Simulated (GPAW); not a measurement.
**Quasiparticle gap of RbO (Immm) in GPAW**

Wanted: ground state, empty states, screening and self-energy for RbO (Immm).

Calculated with GPAW 26.7.0; LDA and many-body steps on it, plane waves.

The database entry behind the starting cell has ideal inner coordinates that were not refined, so it need not match the best structure at ambient conditions.

## Step 1: Set-up

Symmetry: Immm, No. 71, orthorhombic system. Conventional cell: a = 4.201 Å, b = 5.983 Å, c = 7.075 Å, α = 90.00°, β = 90.00°, γ = 90.00°. Nearest to Rb lie 6 O at 2.85 to 2.86 Å. Nearest to O lie 1 O at 1.50 Å and 6 Rb at 2.85 to 2.86 Å. Farther neighbours and most contacts between anions are not listed.

The cell and positions come from the Crystallography Open Database and are kept as given unless a step says otherwise.

## Step 2: Ground state

This step: GPAW 26.7.0; DFT, LDA, plane waves, PAW.

The ground-state density comes first.

run.py

```python
import json
import numpy as np
from gpaw.mpi import world
from ase import Atoms
from gpaw import GPAW, PW, FermiDirac

atoms = Atoms(['Rb', 'Rb', 'O', 'O'],
    cell=[[-2.1005000000, 2.9915000000, 3.5375000000],
      [2.1005000000, -2.9915000000, 3.5375000000],
      [2.1005000000, 2.9915000000, -3.5375000000]],
    scaled_positions=[[0.7500000000, 0.7500000000, 0.0000000000],
      [0.2500000000, 0.2500000000, 0.0000000000],
      [0.6250000000, 0.0000000000, 0.6250000000],
      [0.3750000000, 0.0000000000, 0.3750000000]],
    pbc=(True, True, True))
calc = GPAW(mode=PW(600),
    xc='LDA',
    kpts={'size': (8, 8, 8), 'gamma': True},
    occupations=FermiDirac(0.001),
    nbands=-8,
    convergence={'density': 1e-6, 'bands': -3},
    maxiter=100,
    txt='gs.txt')
atoms.calc = calc
res = {'energy': atoms.get_potential_energy()}
kpts = calc.get_ibz_k_points()
res['kpts'] = kpts
res['eigenvalues'] = [calc.get_eigenvalues(kpt=k) for k in range(len(kpts))]
res['n_electrons'] = calc.get_number_of_electrons()
calc.write('gs.gpw')

if world.rank == 0:
    with open('result.json', 'w') as f:
        json.dump(res, f, default=lambda x: x.tolist())
```

Launch:

```bash
> mpirun -n 4 gpaw python run.py
```

Numbers of over 12 decimals in the logs are rounded to 6 here.

Log:

```text
__  _  _
 | _ |_)|_||  |
 |__||  | ||/\| - 26.7.0

Input parameters:
  mode=PW(ecut=600.0),
  convergence={'density': 1e-06, 'bands': -3},
  kpts=MonkhorstPack(size=(8, 8, 8), gamma=True),
  maxiter=100,
  nbands=-8,
  occupations=Occupations(name='fermi-dirac', width=0.001, fixmagmom=False),
  xc=XC(name='LDA')
  [... matrices ...]
Diagonalizing LCAO Hamiltonian
Converting LCAO to pw mode

       Rb

       Rb O
         O

Atoms  # Å, Bohr magnetons
|   | symbol |         x |         y |         z |    initial magnetic moments |
| 0 |     Rb |  0.000000 | -0.000000 |  5.306250 | ( 0.0000,  0.0000,  0.0000) |
| 1 |     Rb |  0.000000 |  0.000000 |  1.768750 | ( 0.0000,  0.0000,  0.0000) |
| 2 |      O | -0.000000 |  3.739375 | -0.000000 | ( 0.0000,  0.0000,  0.0000) |
| 3 |      O |  0.000000 |  2.243625 |  0.000000 | ( 0.0000,  0.0000,  0.0000) |

Unit cell  # Å
| periodic |         x |         y |         z |  lengths |     angles |
|      yes | -2.100500 |  2.991500 |  3.537500 | 5.086755 | 131.221300 |
|      yes |  2.100500 | -2.991500 |  3.537500 | 5.086755 | 107.955990 |
|      yes |  2.100500 |  2.991500 | -3.537500 | 5.086755 |  91.876456 |

Number of symmetries: 8
Symmetry operations  # r_c * U_cc + t_c -> r_c
|   | kind |            matrix            |
| 0 |  σ   |  1, 1, 1,  0, 0,-1,  0,-1, 0 |
| 1 |  E   |  1, 0, 0,  0, 1, 0,  0, 0, 1 |
| 2 |  C2  |  0, 1, 0,  1, 0, 0, -1,-1,-1 |
| 3 |  C2  |  0, 0, 1, -1,-1,-1,  1, 0, 0 |
| 4 |  σ   |  0, 0,-1,  1, 1, 1, -1, 0, 0 |
| 5 |  σ   |  0,-1, 0, -1, 0, 0,  1, 1, 1 |
| 6 |  i   | -1, 0, 0,  0,-1, 0,  0, 0,-1 |
| 7 |  C2  | -1,-1,-1,  0, 0, 1,  0, 1, 0 |

BZ-sampling:
  Number of BZ points: 512
  Number of IBZ points: 95

  Monkhorst-Pack size: [8, 8, 8]
  Monkhorst-Pack shift: [0.0625, 0.0625, 0.0625]

K-points  # in reciprocal-cell coordinates
|     |                                coordinates |     weight |
|   0 | (  0.00000000,   0.00000000,   0.00000000) | 0.00195312 |
|   1 | (  0.12500000,  -0.12500000,  -0.12500000) | 0.00390625 |
|   2 | (  0.12500000,  -0.12500000,   0.00000000) | 0.00781250 |
|   3 | (  0.12500000,  -0.12500000,   0.12500000) | 0.00390625 |
|   4 | (  0.12500000,   0.00000000,  -0.12500000) | 0.00781250 |
|   5 | (  0.12500000,   0.00000000,   0.00000000) | 0.00781250 |
|   6 | (  0.12500000,   0.12500000,  -0.12500000) | 0.00390625 |
|   7 | (  0.25000000,  -0.25000000,  -0.25000000) | 0.00390625 |
|   8 | (  0.25000000,  -0.25000000,  -0.12500000) | 0.00781250 |
|   9 | (  0.25000000,  -0.25000000,   0.00000000) | 0.00781250 |
| ... |                                            |            |
|  94 | (  0.50000000,   0.50000000,   0.50000000) | 0.00195312 |

Plane wave coefficients: 2996
Cutoff: 600.0 eV

Spin-components: 1 (collinear spins)
Bands:           23
Projectors:      20
Spin-degeneracy: 2
Datatype:        complex128

  Storage: CPU
  Wave functions: 103_376_720 bytes (25_844_180 per core)
  Projectors: 103_376_720 bytes (25_844_180 per core)
  [... matrices ...]
Parallelization:
  kpt:    4
  domain: 1
  band:   1

Density:
  Valence electrons: 30.0
  Components: 1
  Grid points: [30 30 30]
  Charge: 0.0  # |e|

Potential:
  Grid points: [30 30 30]

species:
  Rb:
    name:    Rubidium
    Z:       37.0
    valence: 9
    core:    28
    charge:  0.0  # [|e|]
    compensation charges:
      type: gauss
      rc: 0.38  # [Å]
      lmax: 2
    cutoffs:
      filter: 2.43  # [Å]
      core: 1.99  # [Å]
    projectors
    | kind |    occ | energy [eV] | rcut [Å] |
    |   4s |  2.000 |     -31.956 |    1.376 |
    |   5s |  1.000 |      -2.362 |    1.376 |
    |   4p |  6.000 |     -16.035 |    1.270 |
    |    p |        |      11.177 |    1.270 |
    |    d |        |       0.000 |    1.217 |

    Using partial waves for Rb as LCAO basis

  O:
    name:    Oxygen
    Z:       8.0
    valence: 6
    core:    2
    charge:  0.0  # [|e|]
    compensation charges:
      type: gauss
      rc: 0.21  # [Å]
      lmax: 2
    cutoffs:
      filter: 1.17  # [Å]
      core: 0.83  # [Å]
    projectors
    | kind |    occ | energy [eV] | rcut [Å] |
    |   2s |  2.000 |     -23.752 |    0.688 |
    |   2p |  4.000 |      -9.195 |    0.598 |
    |    s |        |       3.459 |    0.688 |
    |    p |        |      18.016 |    0.598 |
    |    d |        |       0.000 |    0.619 |

    Using partial waves for O as LCAO basis

Reference energy: -166069.329557  # eV

eigensolver:
  PPCG
  Converge bands: -3
  niter=2

density mixing:
  MSR1-Mixer
  Pratt-step length: 0.05
  Maximum mixing coefficient: 0.75
  Old densities: 10
  SVD Regularization: 0.005
  Good broyden scale: 1.0
  Trust region scale: 1.0
  Backstep threshold: 4.0
  History deletion threshold: 6.0
  Fourier metric: weight=20.0, sigma=0.015

occupation numbers:
  Fermi-Dirac:
    width: 0.0010  # eV

poisson solver:
  ecut: 4800.0  # eV

xc functional:
  name: None

Initialization done in: 1.216 s

convergence criteria:
- Maximum integral of absolute [dens]ity change: 1e-06 electrons / valence electron
- Maximum [total energy] change in last 3 cyles: 0.0005 eV / valence electron
- Maximum integral of absolute [eigenst]ate change: 4e-08 eV^2 / valence electron
maximum number of iterations: 100

SCF iterations
|iter     |     time |      energy | eigst |  dens |
|iter:   1|  |  -20.491038 | +1.48 |       |
|iter:   2|  |  -19.986344 | +0.07 | -1.03 |
|iter:   3|  |  -18.199238 | -0.67 | -1.07 |
|iter:   4|  |  -18.141097 | -1.92 | -1.58 |
|iter:   5|  |  -18.125045 | -2.38 | -1.92 |
|iter:   6|  |  -18.124609 | -2.63 | -2.56 |
|iter:   7|  |  -18.124579c| -3.35 | -3.11 |
|iter:   8|  |  -18.124567c| -3.64 | -3.62 |
|iter:   9|  |  -18.124567c| -4.00 | -4.56 |
|iter:  10|  |  -18.124567c| -4.74 | -5.20 |
|iter:  11|  |  -18.124567c| -5.39 | -5.76 |
|iter:  12|  |  -18.124567c| -6.22 | -6.37c|
|iter:  13|  |  -18.124567c| -6.80 | -6.94c|
|iter:  14|  |  -18.124567c| -7.64c| -7.46c|

Converged in 14 steps
SCF loop duration: 30.140 s (2.153 s/step)
Energy contributions relative to reference atoms: (reference = -166069.329557)
  [... matrices ...]
Energy contributions:
  Kinetic:          14.158812
  Coulomb:         -11.055078
  Zero:              0.242178
  External:          0.000000
  Xc:              -21.470480
  Entropy:          -0.000000
  Spinorbit:         0.000000
  ----------------------------
  Free energy:     -18.124567
  Extrapolated:    -18.124567

dipole moment: (-11.807998, 16.816773, -19.886119)  # |e|*Ang

Fermi level: 3.783
Eigenvalues  # (at kpt = [0.000, 0.000, 0.000])
| band index |      eig [eV] | occ [0-2] |
|          0 |       -23.067 |     2.000 |
|        ... |               |           |
|          7 |        -6.858 |     2.000 |
|          8 |        -6.739 |     2.000 |
|          9 |        -6.588 |     2.000 |
|         10 |        -1.720 |     2.000 |
|         11 |        -0.199 |     2.000 |
|         12 |        -0.181 |     2.000 |
|         13 |         3.183 |     2.000 |
|         14 |         3.718 |     2.000 |
|         15 |         5.333 |     0.000 |
|         16 |         6.691 |     0.000 |
|         17 |         7.892 |     0.000 |
|         18 |         9.057 |     0.000 |
|         19 |         9.928 |     0.000 |
|         20 |        10.164 |     0.000 |
|         21 |        10.932 |     0.000 |
|         22 |        12.022 |     0.000 |

Gap: 1.522 eV
Transition (v -> c):
  (s=0, k=0, n=14, [0.00, 0.00, 0.00]) -> (s=0, k=3, n=15, [0.12, -0.12, 0.12])
Direct/indirect transitions are different
Direct gap: 1.615 eV
Transition at: (s=0, k=0, n=14, [0.00, 0.00, 0.00])
# Writing to gs.gpw (mode='')
  [... matrices ...]
```

Run time: 33 s. Hardware: 4 MPI ranks of Arm Neoverse V2, shared host; peak memory 0.87 GiB; 2.2 min of CPU time.

Numbers from this step:

- total energy: -18.12 eV
- gap: 1.522 eV
- k of the valence top: 0, 0, 0
- k of the conduction bottom: 0.125, -0.125, 0.125
- least direct gap: 1.615 eV

The gap is indirect, with the least direct gap 0.09 eV higher.

## Step 3: Empty states on the mesh, 4×4×4 mesh, 61 bands

The sums over transitions need many empty states on a uniform mesh; this step solves for them.

run.py

```python
import json
import numpy as np
from gpaw.mpi import world
from gpaw import GPAW

calc = GPAW('gs.gpw').fixed_density(kpts={'size': (4, 4, 4), 'gamma': True},
    nbands=71,
    convergence={'bands': 61},
    txt='nscf.txt')
calc.write('full.gpw', mode='all')
res = {}
kpts = calc.get_ibz_k_points()
res['kpts'] = kpts
res['eigenvalues'] = [calc.get_eigenvalues(kpt=k) for k in range(len(kpts))]
res['n_electrons'] = calc.get_number_of_electrons()

if world.rank == 0:
    with open('result.json', 'w') as f:
        json.dump(res, f, default=lambda x: x.tolist())
```

Launch:

```bash
> mpirun -n 4 gpaw python run.py
```

Log:

```text
Diagonalizing LCAO Hamiltonian
Converting LCAO to pw mode
convergence criteria:
- Maximum integral of absolute [eigenst]ate change: 4e-08 eV^2 / valence electron
maximum number of iterations: 100

SCF iterations
|iter     |     time |      energy | eigst |  dens |
|iter:   1|  |             | +3.76 |       |
|iter:   2|  |             | +2.38 |       |
|iter:   3|  |             | +1.06 |       |
[...]
|iter:  10|  |             | -6.32 |       |
|iter:  11|  |             | -7.20 |       |
|iter:  12|  |             | -7.79c|       |
SCF steps: 12
  __  _  _
 | _ |_)|_||  |
 |__||  | ||/\| - 26.7.0

Input parameters:
  mode=PW(ecut=600.0),
  convergence={'bands': 61},
  gpts=array([30, 30, 30]),
  kpts=MonkhorstPack(size=(4, 4, 4), gamma=True),
  maxiter=100,
  nbands=71,
  occupations=Occupations(name='fermi-dirac', width=0.001, fixmagmom=False),
  parallel={},
  xc=XC(name='LDA')
# Writing to full.gpw (mode='all')
  [... matrices ...]

timing:  # [seconds]
  Total: 0.034  # ━━━━━━━━━━━━━━━━━━━━━━━━━━━━━━━━━━━━━━━━━━━━━━━━━━━━━━━━━━━
```

Wall time 21 s (4 MPI ranks); peak memory 0.88 GiB.

Numbers from this step:

- gap: 1.615 eV
- k of the valence top: 0, 0, 0
- k of the conduction bottom: 0, 0, 0
- least direct gap: 1.615 eV
- k points computed: 18
- lowest point of the top converged band, above the valence top: 31.19 eV

On this mesh the gap is 1.615 eV. The earlier step found 1.522 eV, so this mesh misses an edge.

## Step 4: Screening and self-energy, 4×4×4 mesh, 51 bands, screening to 40 eV

G0W0 replaces the xc potential by the self-energy, built once from these orbitals. Only a window of levels is corrected, while the sums run over the empty bands that the input names.

This step: G0W0 on LDA, plane waves, PAW.

run.py

```python
import json
import numpy as np
from gpaw.mpi import world
from gpaw.response.g0w0 import G0W0

gw = G0W0('full.gpw',
    filename='gw',
    kpts=[0],
    bands=(13, 17),
    ecut=40,
    nbands=51,
    integrate_gamma='WS',
    ppa=True)
gw.calculate()
res = {mode: {k: v for k, v in r.items() if k != 'sigma_eskwn'}
       for mode, r in gw.all_results.items()}

if world.rank == 0:
    with open('result.json', 'w') as f:
        json.dump(res, f, default=lambda x: x.tolist())
```

Launch:

```bash
> mpirun -n 4 gpaw python run.py
```

Log:

```text
Using integrator: PointIntegrator
FrequencyGridDescriptor(from 0.000+0.000j to 0.000+27.211j eV, 2 points)
Nonperiodic BCs:  [False False False]
Using integrator: PointIntegrator
FrequencyGridDescriptor(from 0.000+0.000j to 0.000+27.211j eV, 2 points)
Nonperiodic BCs:  [False False False]
  ___  _ _ _
 |   || | | |
 | | || | | |
 |__ ||_____|
 |___|

BZ k-points: Symmetries present (total): 8

  [... matrices ...]
64 k-points: 4 x 4 x 4 Monkhorst-Pack grid + [1/8,1/8,1/8]
18 k-points in the irreducible part of the Brillouin zone
       k-points in crystal coordinates                weights
   0:     0.00000000    0.00000000    0.00000000          1/64
   1:     0.25000000   -0.25000000   -0.25000000          2/64
   2:     0.25000000   -0.25000000    0.00000000          4/64
   3:     0.25000000   -0.25000000    0.25000000          2/64
   4:     0.25000000    0.00000000   -0.25000000          4/64
   5:     0.25000000    0.00000000    0.00000000          4/64
   6:     0.25000000    0.25000000   -0.25000000          2/64
   7:     0.25000000    0.25000000    0.25000000          2/64
   8:     0.50000000    0.00000000    0.00000000          2/64
   9:     0.50000000    0.00000000    0.25000000          8/64
          ...
  17:     0.50000000    0.50000000    0.50000000          1/64

Distributing spins, k-points and bands (1 x 1 x 4) over 4 processes
Number of blocks: 1

Quasi particle states:
k-points (IBZ indices): [0]
Band range: (13, 17)
  [... matrices ...]
Computational parameters:
Plane wave cut-off: 40 eV
Number of bands: 51
Coulomb cutoff: None
Broadening: 0.1 eV

fxc modes: GW
Kernel: RPA
Using Godby-Needs plasmon-pole approximation:
  Fitting energy: i*E0, E0 = 1.000 Hartree
Summing all q:

Calculating screened Coulomb potential
No Coulomb truncation
FrequencyGridDescriptor(from 0.000+0.000j to 0.000+27.211j eV, 2 points)
Removing empty qpoint cache files...

Calculating chi0 body with:
    Ground state adapter containing:
    Number of spins: 1
    Number of kpoints: 64
    Number of irreducible kpoints: 18
    Number of completely occupied states: 15
    Number of partially occupied states: 15
    Occupied states memory: 6.179810 M / cpu

    Linear response parametrization:
    q_c: [0.0, 0.0, 0.0]
    Number of frequency points: 2
    Planewave cutoff: 40.0
    Number of bands: 51
    Number of planewaves: 47
    Broadening (eta): 1e-06
    comm.size: 4
    kncomm.size: 4
    blockcomm.size: 1

    Memory estimate of potentially large arrays:
        chi0_wGG: 0.067413 M / cpu
Integrating chi0 body.

Symmetries of q_c:
    Direct symmetries (Uq -> q): 8
    Indirect symmetries (TUq -> q): 0
In total 8 allowed symmetries.

  [... matrices ...]
18 groups of equivalent kpoints. 71.875% reduction.

Integral kind: response function
Integrating chi0 head and wings.

Symmetries of q_c:
    Direct symmetries (Uq -> q): 8
    Indirect symmetries (TUq -> q): 0
In total 8 allowed symmetries.

  [... matrices ...]
18 groups of equivalent kpoints. 71.875% reduction.

Integral kind: response function wings

Calculating chi0 body with:
    Ground state adapter containing:
    Number of spins: 1
    Number of kpoints: 64
    Number of irreducible kpoints: 18
    Number of completely occupied states: 15
    Number of partially occupied states: 15
    Occupied states memory: 6.179810 M / cpu

    Linear response parametrization:
[... the further q-points ...]

Results:
f:      Occupation numbers
eps:     KS-eigenvalues [eV]
vxc:     KS vxc [eV]
exx:     Exact exchange [eV]
sigma:   Self-energies [eV]
dsigma:  Self-energy derivatives
Z:       Renormalization factors
qp:      QP-energies [eV]

k-point 0 (0): (0.000, 0.000, 0.000)                GW
band       f     eps     vxc     exx   sigma  dsigma       Z      qp
                                                                   GW
  13   1.000   3.183 -19.063 -24.327   4.254  -0.260   0.794   2.381
  14   1.000   3.718 -20.820 -26.324   4.558  -0.260   0.793   2.968
  15   0.000   5.333  -9.215  -4.859  -2.857  -0.149   0.870   6.637
  16   0.000   6.691 -14.801  -9.000  -3.166  -0.198   0.835   8.891
```

It took 41 s on 4 MPI ranks; peak memory 1.1 GiB; 2.8 min of CPU time.

Numbers from this step:

| Quantity | Value |
| --- | --- |
| G0W0 gap on the points computed | 3.669 eV |
| least direct G0W0 gap on the computed points | 3.669 eV |
| Z at the valence top | 0.7935 |
| Z at the conduction bottom | 0.8703 |
| starting gap on the mesh | 1.615 eV |
| k of the valence top | 0, 0, 0 |
| k of the conduction bottom | 0, 0, 0 |

The gap on the mesh goes from 1.61 eV to 3.67 eV, a correction of +2.05 eV. The start differs from the 1.52 eV found before because the two sample other k points.

Limits: finite bands, cutoff and mesh; no spin-orbit coupling. v1 is the top filled band, c1 the lowest empty one. The levels before and after the correction (eV, zero at the valence-band top of each column):

```csv
,conduction bottom,valence top
Kohn-Sham,1.61,0.00
G0W0,3.67,0.00
```

```csv
,level,energy (eV)
Kohn-Sham,Γ v2,-0.536
Kohn-Sham,Γ v1,0.000
Kohn-Sham,Γ c1,1.615
Kohn-Sham,Γ c2,2.972
G0W0,Γ v2,-0.587
G0W0,Γ v1,0.000
G0W0,Γ c1,3.669
G0W0,Γ c2,5.923
```

## Step 5: Where the time went

Times are wall times on 4 MPI ranks of Arm Neoverse V2, shared host, good to a factor of about two.

```csv
step,time,share,memory (GiB)
ground state,33 s,34 %,0.87
empty states on the mesh,21 s,22 %,0.88
screening and self-energy,41 s,43 %,1.1
```

## Step 6: Results

```
LDA gap                              : 1.52 eV, indirect
G0W0 gap on the mesh                 : 3.67 eV
G0W0 gap over the zone (rigid shift) : 3.58 eV
GW settings                          : 4×4×4 mesh, 51 bands, screening to 40 eV, Godby-Needs plasmon pole
known limits                         : not at the basis limit; no spin-orbit coupling
```

What this shows: G0W0 moves the gap on the mesh from 1.61 eV to 3.67 eV (+2.05 eV), with Z of 0.79 and 0.87 at the edges. The mesh misses the band edges by 0.09 eV in all; a rigid shift gives 3.58 eV for the zone. Only 1 of the mesh's irreducible points was corrected, so a valley elsewhere could overtake. Bands and cutoff are finite, so the gap is not at the basis limit. The miss can reach some tenths of an eV and take either sign; the mesh is an error of its own. These stock PAW sets were not made for GW. In the G0W0 run levels were corrected at 1 k point alone, so a gap called «on the mesh» is the least over those, and an edge elsewhere would be missed. A denser mesh or path gives a starting gap of 1.52 eV: the GW mesh misses a band edge, so its gaps are not the fundamental one. The many-body steps are scalar-relativistic: spin-orbit coupling is not in them.

[Paths, hosts, dates, memory and timing lines, banners, echoed tables and standing remarks are left out of the program output.]

[Logs are printed without paths, hosts, clocks, repeated set-up lines and the standing remarks that a program may print on its own settings, such as how far it seeks lower states.]

[Runs of the session that timed out or met a known fault of the program may be left out.]

[Hosts, paths, dates, database ids (printed as entryN), source tags and the programs' standing remarks are cut or masked in the printed files.]
